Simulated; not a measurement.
# Na_i (void) (0) in a 72-atom cell of MgF2 (P4_2/mnm)

Aim: the structure, spin and electronic states of Na_i (void) in MgF2 (P4_2/mnm) with charge 0. The model is a cell of 72 host atoms with 1 Na put in.

Program: an electronic-structure code. Level of theory: plane-wave PAW DFT, PBEsol; relaxation and single points of a defect supercell. Results are calculated unless marked as measured.

### Step 1. Starting point

The cell holds 73 atoms: 24 Mg, 48 F and 1 Na. Cell: a = 9.279 Å, b = 9.279 Å, c = 9.191 Å, α = 90.0°, β = 90.0°, γ = 90.0°. It derives from MgF2 (space group P4_2/mnm). Nearest the centre at fractional (0.000, 0.250, 0.250): Na73 at 0.00 Å, F6 at 1.84 Å, F45 at 1.84 Å, F40 at 1.84 Å, F11 at 1.84 Å, Mg26 at 2.44 Å, Mg8 at 2.44 Å, Mg37 at 2.44 Å.

As a file:

```xyz
73
Lattice="9.2787 0.0000 0.0000 0.0000 9.2787 0.0000 0.0000 0.0000 9.1909" Properties=species:S:1:pos:R:3 pbc="T T T"
Mg    2.3197    2.3197    1.5318
Mg    0.0000    0.0000    0.0000
F     3.2315    3.2315    0.0000
F     3.7276    0.9118    1.5318
F     1.4079    1.4079    0.0000
F     0.9118    3.7276    1.5318
Mg    2.3197    2.3197    4.5955
Mg    0.0000    0.0000    3.0636
F     3.2315    3.2315    3.0636
F     3.7276    0.9118    4.5955
F     1.4079    1.4079    3.0636
F     0.9118    3.7276    4.5955
Mg    2.3197    2.3197    7.6591
Mg    0.0000    0.0000    6.1273
F     3.2315    3.2315    6.1273
F     3.7276    0.9118    7.6591
F     1.4079    1.4079    6.1273
F     0.9118    3.7276    7.6591
Mg    2.3197    6.9591    1.5318
Mg    0.0000    4.6394    0.0000
F     3.2315    7.8709    0.0000
F     3.7276    5.5512    1.5318
F     1.4079    6.0472    0.0000
F     0.9118    8.3669    1.5318
Mg    2.3197    6.9591    4.5955
Mg    0.0000    4.6394    3.0636
F     3.2315    7.8709    3.0636
F     3.7276    5.5512    4.5955
F     1.4079    6.0472    3.0636
F     0.9118    8.3669    4.5955
Mg    2.3197    6.9591    7.6591
Mg    0.0000    4.6394    6.1273
F     3.2315    7.8709    6.1273
F     3.7276    5.5512    7.6591
F     1.4079    6.0472    6.1273
F     0.9118    8.3669    7.6591
Mg    6.9591    2.3197    1.5318
Mg    4.6394    0.0000    0.0000
F     7.8709    3.2315    0.0000
F     8.3669    0.9118    1.5318
F     6.0472    1.4079    0.0000
F     5.5512    3.7276    1.5318
Mg    6.9591    2.3197    4.5955
Mg    4.6394    0.0000    3.0636
F     7.8709    3.2315    3.0636
F     8.3669    0.9118    4.5955
F     6.0472    1.4079    3.0636
F     5.5512    3.7276    4.5955
Mg    6.9591    2.3197    7.6591
Mg    4.6394    0.0000    6.1273
F     7.8709    3.2315    6.1273
F     8.3669    0.9118    7.6591
F     6.0472    1.4079    6.1273
F     5.5512    3.7276    7.6591
Mg    6.9591    6.9591    1.5318
Mg    4.6394    4.6394    0.0000
F     7.8709    7.8709    0.0000
F     8.3669    5.5512    1.5318
F     6.0472    6.0472    0.0000
F     5.5512    8.3669    1.5318
Mg    6.9591    6.9591    4.5955
Mg    4.6394    4.6394    3.0636
F     7.8709    7.8709    3.0636
F     8.3669    5.5512    4.5955
F     6.0472    6.0472    3.0636
F     5.5512    8.3669    4.5955
Mg    6.9591    6.9591    7.6591
Mg    4.6394    4.6394    6.1273
F     7.8709    7.8709    6.1273
F     8.3669    5.5512    7.6591
F     6.0472    6.0472    6.1273
F     5.5512    8.3669    7.6591
Na    0.0000    2.3197    2.2977
```

The host's dielectric constants go in as inputs: (2.03, 2.03, 2.06) for the electrons alone, (5.73, 5.73, 4.84) with the ions, from a response run on this crystal (DFPT, PBEsol) at that run's own cell.

The cell's shortest repeat is 9.2 Å.

The run is spin-polarised, with the moment locked to 1 μB.

### Step 2. Geometry, PBEsol

Each atom starts 0.05 Å or so off its site in a random direction: a symmetric start keeps its symmetry, and would miss off-centre moves and Jahn–Teller distortions. Forces are taken at one point at (¼, ¼, ¼). The electron count is odd, so at least one spin is unpaired; this run locks the moment at 1 μB.

q0_M1.relax/input.yaml

```yaml
crystal:
  lattice:
    - [4.63936861, 0.0, 0.0]
    - [0.0, 4.63936861, 0.0]
    - [0.0, 0.0, 3.06364118]
  atoms:
    - { symbol: Mg, position: [0.5, 0.5, 0.5] }
    - { symbol: Mg, position: [0.0, 0.0, 0.0] }
    - { symbol: F, position: [0.69653738, 0.69653738, 0.0] }
    - { symbol: F, position: [0.80346262, 0.19653738, 0.5] }
    - { symbol: F, position: [0.30346262, 0.30346262, 0.0] }
    - { symbol: F, position: [0.19653738, 0.80346262, 0.5] }
  supercell: [2, 2, 3]
  defects: [{ interstitial: { symbol: Na, position: [0.0, 0.25, 0.25] } }]
basis:
  ecutwfc: 420
  xc_grid: 2
hamiltonian:
  xc: pbesol
  pseudopotentials: { kind: paw, paw: { folder: soft_1 }, xc_functional: pbe }
kpoints:
  mp_grid: { grid: [1, 1, 1], shift: [0.25, 0.25, 0.25] }
magnetization:
  spin_polarized: true
  initial_magnetization: 1
  spin_locking: { lock_magnetization: hard }
scf:
  occupations: { method: fixed }
  max_iter: 80
output:
  forces: true
  charged_corrections: { epsilon: [2.03, 2.03, 2.06], static_epsilon: [5.73, 5.73, 4.84] }
relax:
  f_tol: 0.02
  max_steps: 80
  random_displacement: { amplitude: 0.05, seed: 9779 }
checkpoint:
  write: "../q0_M1.relax.run"
  compress: false
  write_wavefunctions: true
  write_every: 100000
```

On the command line:

```
dft run input.yaml --threads 4 --pin off --max-ram 7536MiB --backend cpu --events-out ev --progress --plain --runs-dir out
```

Numbers of over 12 decimals in the logs are rounded to 6 here.

What it wrote:

```text
[... repeated set-up lines and file paths are left out, and long positions are rounded to six places ...]
Engine: dft, aarch64-unknown-linux-gnu
Pseudopotentials: kind: paw
Pseudopotential: Mg, paw, valence charge 10, recommended cutoff 420 eV (normal), soft_1/Mg.paw
Pseudopotential: F, paw, valence charge 7, recommended cutoff 420 eV (normal), soft_1/F.paw
Pseudopotential: Na, paw, valence charge 9, recommended cutoff 420 eV (normal), soft_1/Na.paw
Functional definition: PBEsol
  exchange = pbesol_x
  correlation = pbesol_c
Crystal: 73 atoms, lattice volume = 791.292 Å³
Basis set: ecut = 420 eV, 15483 PW (Γ), exchange–correlation on 128×128×128 points (8 copies of the dense FFT grid, shifted against one another)
Bands: 366, of which v1, the nominal top of the filled ones, is band 293 counted from 1 (292 counted from 0)
Symmetry: 1 space group operations
k-points: 1
Non-local potential: Mg, projectors of the file, l = 0: 3, l = 1: 2, l = 2: 1
Non-local potential: F, projectors of the file, l = 0: 2, l = 1: 2, l = 2: 1
Non-local potential: Na, projectors of the file, l = 0: 3, l = 1: 2, l = 2: 1
PAW form: soft (Blöchl's): semilocal exchange-correlation on the pseudo side does not see the compensation charge
PAW frozen core: Mg, regenerated for the run's functional, and the local potential with it (the file was generated under x = pbe(κ = 0.804, μ = 0.219515), c = pbe(β = 0.066725))
PAW frozen core: F, regenerated for the run's functional, and the local potential with it (the file was generated under x = pbe(κ = 0.804, μ = 0.219515), c = pbe(β = 0.066725))
PAW frozen core: Na, regenerated for the run's functional, and the local potential with it (the file was generated under x = pbe(κ = 0.804, μ = 0.219515), c = pbe(β = 0.066725))
PAW one-centre angular grid: Mg, 110 points (default); XC on 64 Gauss nodes
PAW one-centre angular grid: F, 110 points (default); XC on 64 Gauss nodes
PAW one-centre angular grid: Na, 110 points (default); XC on 64 Gauss nodes
Initial density: superposition of atomic densities (chi_scale 0.1, normalization cell, long waves kept (reshape's long-wave potential 0.55 eV rms))
Starting moments: Σ|m| = 1 μB on 73 of 73 sites
Initial wavefunctions: pseudopotential atomic-orbital guess
Functional: x = pbesol(κ = 0.804, μ = 0.123457), c = pbesol(β = 0.046)
SCF iter   1: F=—  HF=-85930.453171 eV  |F-HF|=—  |Δ(HF+E_count)|=         —  Δρ=6.15e-2 (↑6.03e-2 ↓6.15e-2)  dr2=8.42e1  dr2_m=3.94e-2  M=1.000 μB ∫|m|=1.006 μB  β_m=0.30  ethr=3.10e-3  ⟨swp⟩=5.0  Hψ=2180  notcnv=0  defer=140
preconditioner: auto → Resta (q_TF=auto, 2.594 Å⁻¹)  ε∞=3.7  [insulator: Δε(μ)=1.483 eV  Ē_g=13.748 eV  n_scr=250 (ndim 8)  ℏωp=22.4 eV  f_vac=0.004  ε∞_Penn≈3.7]
spin=Collinear: Resta preconditioning applied to the charge; magnetization (m = ρ↑ − ρ↓) channel mixes plain (no charge-response kernel on spin).
SCF iter   2: F=—  HF=-85911.195453 eV  |F-HF|=—  |Δ(HF+E_count)|=    1.93e1  Δρ=3.61e-2 (↑3.50e-2 ↓3.61e-2)  dr2=3.40e1  dr2_m=1.44e-2  M=1.000 μB ∫|m|=1.006 μB  β_m=0.50  ethr=3.10e-3  ⟨swp⟩=2.5  Hψ=1333  notcnv=0  defer=138
SCF iter   3: F=—  HF=-85901.425769 eV  |F-HF|=—  |Δ(HF+E_count)|=    9.77e0  Δρ=1.05e-2 (↑1.01e-2 ↓1.05e-2)  dr2=4.29e0  dr2_m=2.14e-3  M=1.000 μB ∫|m|=1.019 μB  β_m=0.64  ethr=3.10e-3  ⟨swp⟩=3.0  Hψ=1335  notcnv=0  defer=142
SCF iter   4: F=—  HF=-85900.281934 eV  |F-HF|=—  |Δ(HF+E_count)|=    1.14e0  Δρ=2.62e-3 (↑2.60e-3 ↓2.62e-3)  dr2=2.47e-1  dr2_m=9.39e-4  M=1.000 μB ∫|m|=1.031 μB  β_m=0.73  ethr=7.34e-4  ⟨swp⟩=2.0  Hψ=1076  notcnv=0  defer=141
SCF iter   5: F=—  HF=-85900.273200 eV  |F-HF|=—  |Δ(HF+E_count)|=   8.73e-3  Δρ=1.02e-3 (↑1.00e-3 ↓1.02e-3)  dr2=2.48e-2  dr2_m=6.58e-5  M=1.000 μB ∫|m|=1.025 μB  β_m=0.82  ethr=4.22e-5  ⟨swp⟩=2.5  Hψ=1157  notcnv=0  defer=143
SCF iter   6: F=—  HF=-85900.285503 eV  |F-HF|=—  |Δ(HF+E_count)|=   1.23e-2  Δρ=6.50e-4 (↑6.38e-4 ↓6.50e-4)  dr2=7.56e-3  dr2_m=4.59e-6  M=1.000 μB ∫|m|=1.025 μB  β_m=0.74  ethr=4.24e-6  ⟨swp⟩=2.5  Hψ=1016  notcnv=0  defer=143
SCF iter   7: F=—  HF=-85900.287449 eV  |F-HF|=—  |Δ(HF+E_count)|=   1.95e-3  Δρ=1.06e-4 (↑1.06e-4 ↓1.05e-4)  dr2=2.41e-4  dr2_m=4.43e-6  M=1.000 μB ∫|m|=1.024 μB  β_m=0.87  ethr=1.29e-6  ⟨swp⟩=2.0  Hψ=1127  notcnv=0  defer=143
SCF iter   8: F=—  HF=-85900.287778 eV  |F-HF|=—  |Δ(HF+E_count)|=   3.29e-4  Δρ=4.13e-5 (↑4.13e-5 ↓4.03e-5)  dr2=3.48e-5  dr2_m=1.30e-7  M=1.000 μB ∫|m|=1.025 μB  β_m=0.83  ethr=4.13e-8  ⟨swp⟩=2.0  Hψ=1141  notcnv=0  defer=143
SCF iter   9: F=-85900.287795 eV  HF=-85900.287796 eV  |F-HF|=4.56e-8  |Δ(HF+E_count)|=   1.76e-5  Δρ=1.62e-5 (↑1.62e-5 ↓1.36e-5)  dr2=4.48e-6  dr2_m=4.30e-8  M=1.000 μB ∫|m|=1.025 μB  ethr=1.71e-9  ⟨swp⟩=4.0  Hψ=2063  notcnv=0
SCF 1 converged in 9 iterations: F = -85900.287795 eV  dr2 = 4.48e-6
  greatest PAW one-centre occupation: 1.003 electrons in one spin orbital (limit 2), on the Na atom at site 72 (counted from 0), in its partial waves of l = 1
relax step   1: F+E_penalty+E_count = -85900.28779547 eV  Δ(F+E_penalty+E_count) = +0.000e0 eV  max|allowed force component| = 2.247e0 eV/Å  Δτ_max = 0.0000 Å  (9 SCF iters, dr2 threshold 1.00e-5 eV, accepted)
[... the SCF cycles and remarks between the steps are left out from here to the last step ...]
relax step   2: F+E_penalty+E_count = -85901.66319422 eV  Δ(F+E_penalty+E_count) = -1.375e0 eV  max|allowed force component| = 1.468e0 eV/Å  Δτ_max = 0.0716 Å  (5 SCF iters, dr2 threshold 1.00e-4 eV, accepted)
relax step   3: F+E_penalty+E_count = -85903.03856645 eV  Δ(F+E_penalty+E_count) = -1.375e0 eV  max|allowed force component| = 2.744e-1 eV/Å  Δτ_max = 0.2000 Å  (6 SCF iters, dr2 threshold 1.00e-4 eV, accepted)
relax step   4: F+E_penalty+E_count = -85903.13730729 eV  Δ(F+E_penalty+E_count) = -9.874e-2 eV  max|allowed force component| = 2.413e-1 eV/Å  Δτ_max = 0.2000 Å  (7 SCF iters, dr2 threshold 4.70e-6 eV, accepted)
relax step   5: F+E_penalty+E_count = -85903.19148532 eV  Δ(F+E_penalty+E_count) = -5.418e-2 eV  max|allowed force component| = 1.119e-1 eV/Å  Δτ_max = 0.2000 Å  (7 SCF iters, dr2 threshold 3.64e-6 eV, accepted)
relax step   6: F+E_penalty+E_count = -85903.22024389 eV  Δ(F+E_penalty+E_count) = -2.876e-2 eV  max|allowed force component| = 1.735e-2 eV/Å  Δτ_max = 0.1710 Å  (7 SCF iters, dr2 threshold 2.69e-6 eV, accepted)
relax step   7: F+E_penalty+E_count = -85903.22024416 eV  Δ(F+E_penalty+E_count) = -2.679e-7 eV  max|allowed force component| = 1.726e-2 eV/Å  Δτ_max = 0.0000 Å  (3 SCF iters, accepted)
SCF iter   1: F=—  HF=-85903.222166 eV  |F-HF|=—  |Δ(HF+E_count)|=         —  Δρ=7.22e-4 (↑7.01e-4 ↓7.22e-4)  dr2=8.50e-3  dr2_m=4.30e-6  M=1.000 μB ∫|m|=1.018 μB  β_m=0.30  ethr=1.55e-5  ⟨swp⟩=5.0  Hψ=1371  notcnv=0  defer=143
SCF iter   2: F=—  HF=-85903.220654 eV  |F-HF|=—  |Δ(HF+E_count)|=   1.51e-3  Δρ=5.19e-4 (↑5.03e-4 ↓5.19e-4)  dr2=4.53e-3  dr2_m=1.86e-6  M=1.000 μB ∫|m|=1.018 μB  β_m=0.65  ethr=1.45e-6  ⟨swp⟩=2.0  Hψ=1080  notcnv=0  defer=142
SCF iter   3: F=—  HF=-85903.218918 eV  |F-HF|=—  |Δ(HF+E_count)|=   1.74e-3  Δρ=5.33e-5 (↑5.13e-5 ↓5.33e-5)  dr2=6.26e-5  dr2_m=9.68e-8  M=1.000 μB ∫|m|=1.018 μB  β_m=0.62  ethr=7.74e-7  ⟨swp⟩=3.0  Hψ=1138  notcnv=0  defer=143
SCF iter   4: F=—  HF=-85903.220802 eV  |F-HF|=—  |Δ(HF+E_count)|=   1.88e-3  Δρ=2.25e-5 (↑2.23e-5 ↓2.25e-5)  dr2=9.50e-6  dr2_m=3.67e-8  M=1.000 μB ∫|m|=1.018 μB  β_m=0.74  ethr=1.07e-8  ⟨swp⟩=2.0  Hψ=986  notcnv=0  defer=137
SCF iter   5: F=—  HF=-85903.220804 eV  |F-HF|=—  |Δ(HF+E_count)|=   1.74e-6  Δρ=5.72e-6 (↑5.55e-6 ↓5.72e-6)  dr2=1.13e-6  dr2_m=2.04e-9  M=1.000 μB ∫|m|=1.018 μB  β_m=0.83  ethr=1.62e-9  ⟨swp⟩=2.5  Hψ=1106  notcnv=0  defer=137
SCF iter   6: F=-85903.220804 eV  HF=-85903.220804 eV  |F-HF|=5.84e-9  |Δ(HF+E_count)|=   1.49e-7  Δρ=1.46e-6 (↑1.46e-6 ↓1.46e-6)  dr2=6.20e-8  dr2_m=1.32e-10  M=1.000 μB ∫|m|=1.018 μB  ethr=1.71e-11  ⟨swp⟩=3.0  Hψ=2548  notcnv=0
SCF 8 converged in 6 iterations: F = -85903.220804 eV  dr2 = 6.20e-8
relax step   8: F+E_penalty+E_count = -85903.22080424 eV  Δ(F+E_penalty+E_count) = -5.601e-4 eV  max|allowed force component| = 4.315e-3 eV/Å  Δτ_max = 0.0270 Å  (6 SCF iters, accepted)
NSCF: frozen V_eff on 1 k-points
the band table was solved once a step of the walk had ended and its energy, with any forces and stress, was formed, with the checks that follow a solve (2962 applications of the Hamiltonian). They found nothing against the state; [...]
SCF converged after 6 iterations
Stability checked in part: among states of this total moment the steps that led to this state did not find it unstable. No probe was made; neither looks for a lower state of another moment (fixed_total_moment; see scf.lower_state_search)
Magnetization: 1.0000 μB (293.0000 up, 292.0000 down)
Absolute magnetization: 1.0205 μB (∫|ρ↑−ρ↓|, with the PAW one-centre terms)
Spin contamination: 0.0002 ħ² per cell (⟨S²⟩ above its minimum at these occupations)
Per-site moments (μB) at R_I (Å): [(0.00550425, 0.792954), (0.00470602, 0.803874), (0.00275857, 0.798003), [... 70 left out ...]
Free energy (F): -85903.220804 eV
Harris-Foulkes:  -85903.220804 eV  (|F-HF|=5.84e-9)
Internal energy: -85903.220804 eV  (E = F + TS)
E sigma→0 (E₀):  -85903.220804 eV
Fermi energy:    9.705573 (↑ 9.705573, ↓ 2.298356) eV
--- Per-component energies (eV) ---
  E_band       = -9976.870267
  E_kinetic    = 11374.898536
  E_local      = -67156.274938  (includes V_loc(G=0)·N_el)
  E_nonlocal   = 9168.105411
  E_hartree    = 23431.370267
  E_xc         = -4349.542260
  E_vxc        = -5618.689883  (∫ρ·V_xc dr)
  E_paw        = -16757.300602  (= ΣΔE_a)
  E_vpaw       = -4607.681596  (= ΣTr[D̂ρ^β])
  E_aug_tail   = 0.029424  (compensation charges beyond the density's cutoff)
  E_ewald      = -41618.011280
  E_core_change = 3.504637  (= ΣΔE_core)
  E_smearing   = -0.000000  (= −TS)
  E_closure    = 0.000000  (closes the sum)
  Σ components = -85903.220804   (vs F -85903.220804, Δ=0.00e0)
--- Forces (eV/Å), atoms counted from 1 ---
  atom   1  Mg    -0.00362698     0.00059436     0.00044858
  atom   2  Mg     0.00091186    -0.00131628     0.00214178
  [... 3 atoms left out ...]
  atom   6  F     -0.00134134    -0.00131595     0.00124825
  [... 1 atom left out ...]
  atom   8  Mg     0.00063033     0.00294360    -0.00121724
  [... 2 atoms left out ...]
  atom  11  F      0.00101380    -0.00165836     0.00231513
  atom  12  F     -0.00163857     0.00075040    -0.00059446
  [... 13 atoms left out ...]
  atom  26  Mg    -0.00095844    -0.00275762    -0.00070602
  [... 10 atoms left out ...]
  atom  37  Mg     0.00431482    -0.00059852     0.00092521
  [... 2 atoms left out ...]
  atom  40  F      0.00115703     0.00040508     0.00105906
  [... 4 atoms left out ...]
  atom  45  F     -0.00008021     0.00254142     0.00234600
  [... 27 atoms left out ...]
  atom  73  Na    -0.00080964    -0.00037175    -0.00231983
  max |Σ_I F_I| component: 2.49e-4 eV/Å
--- Band table (eV) ---
  k-point 0 ↑: bands = ["-68.4510", "-68.4508", "-68.2179", "-68.2176", [... 358 left out ...] "17.9547", "17.9988", "18.0624", "18.0961"]
  k-point 0 ↓: bands = ["-68.4447", "-68.4444", "-68.2127", "-68.2124", [... 358 left out ...] "18.0107", "18.0628", "18.1223", "18.1577"]
--- Relaxed structure (8 steps of the walk, 8 accepted, 0 SCFs on fresh bases) ---
  F+E_penalty+E_count = -85903.22080424 eV   max|allowed force component| = 4.315e-3 eV/Å
  atoms:
    - { symbol: Mg, position: [0.280347, 0.259158, 0.166942] }
    - { symbol: Mg, position: [-0.000874, -0.013407, -0.003515] }
    [... 3 atoms left out ...]
    - { symbol: F, position: [0.123000, 0.428900, 0.166930] }
    [... 1 atom left out ...]
    - { symbol: Mg, position: [-0.000835, -0.013537, 0.337390] }
    [... 2 atoms left out ...]
    - { symbol: F, position: [0.149099, 0.156417, 0.322636] }
    - { symbol: F, position: [0.097372, 0.403456, 0.495657] }
    [... 13 atoms left out ...]
    - { symbol: Mg, position: [-0.000645, 0.513964, 0.337397] }
    [... 10 atoms left out ...]
    - { symbol: Mg, position: [0.718160, 0.241291, 0.166902] }
    [... 2 atoms left out ...]
    - { symbol: F, position: [0.875529, 0.071563, 0.166928] }
    [... 4 atoms left out ...]
    - { symbol: F, position: [0.849428, 0.344067, 0.322644] }
    [... 27 atoms left out ...]
    - { symbol: Na, position: [-0.000733, 0.250230, 0.167072] }
```

The job ended after 3.7 min (4 threads of Arm Neoverse V1, shared host; peak memory 3.2 GiB).

Relaxation path:

| step | energy less that of the first step (eV) | largest force component (eV/Å) |
| --- | --- | --- |
| 1 | 0.0000 | 2.2472 |
| 2 | -1.3754 | 1.4684 |
| 3 | -2.7508 | 0.2744 |
| 4 | -2.8495 | 0.2413 |
| 5 | -2.9037 | 0.1119 |
| 6 | -2.9324 | 0.0174 |
| 7 | -2.9324 | 0.0173 |
| 8 | -2.9330 | 0.0043 |

The atoms that moved most (Å, from the sites as typed, ahead of the random displacement, the mean shift of all atoms taken out):

| atom | dx | dy | dz | length |
| --- | --- | --- | --- | --- |
| Na73 | 0.000 | 0.000 | -0.754 | 0.754 |
| F6 | 0.236 | 0.250 | 0.010 | 0.344 |
| F40 | -0.236 | -0.250 | 0.010 | 0.344 |
| Mg37 | -0.289 | -0.083 | 0.010 | 0.300 |
| Mg1 | 0.288 | 0.083 | 0.010 | 0.300 |
| Mg8 | -0.001 | -0.128 | 0.045 | 0.135 |
| Mg26 | 0.001 | 0.128 | 0.045 | 0.135 |
| Mg20 | 0.001 | 0.127 | -0.024 | 0.129 |

The largest force component ends at 0.0043 eV/Å, within the tolerance of 0.02 eV/Å. The energy fell by 2.93 eV, counted from the randomly displaced start.

Neighbours of Na73 at the end:

| atom | distance (Å) |
| --- | --- |
| F40 | 2.017 |
| F6 | 2.017 |
| F11 | 2.176 |
| F45 | 2.176 |
| F39 | 2.177 |
| F5 | 2.178 |
| Mg1 | 2.609 |
| Mg37 | 2.610 |

(Continued in part 2 of 2.)

[Logs are printed without paths, hosts, clocks, repeated set-up lines and the standing remarks that a program may print on its own settings, such as how far it seeks lower states.]

[Hosts, paths, dates, database ids (printed as entryN), source tags and the programs' standing remarks are cut or masked in the printed files.]

[A defect's name tells the site on which it was built; relaxed atoms can leave that site.]

[For some hosts the program warned that the k-mesh of the response run may be too coarse for force constants and the static dielectric constant; such warnings are not shown here.]
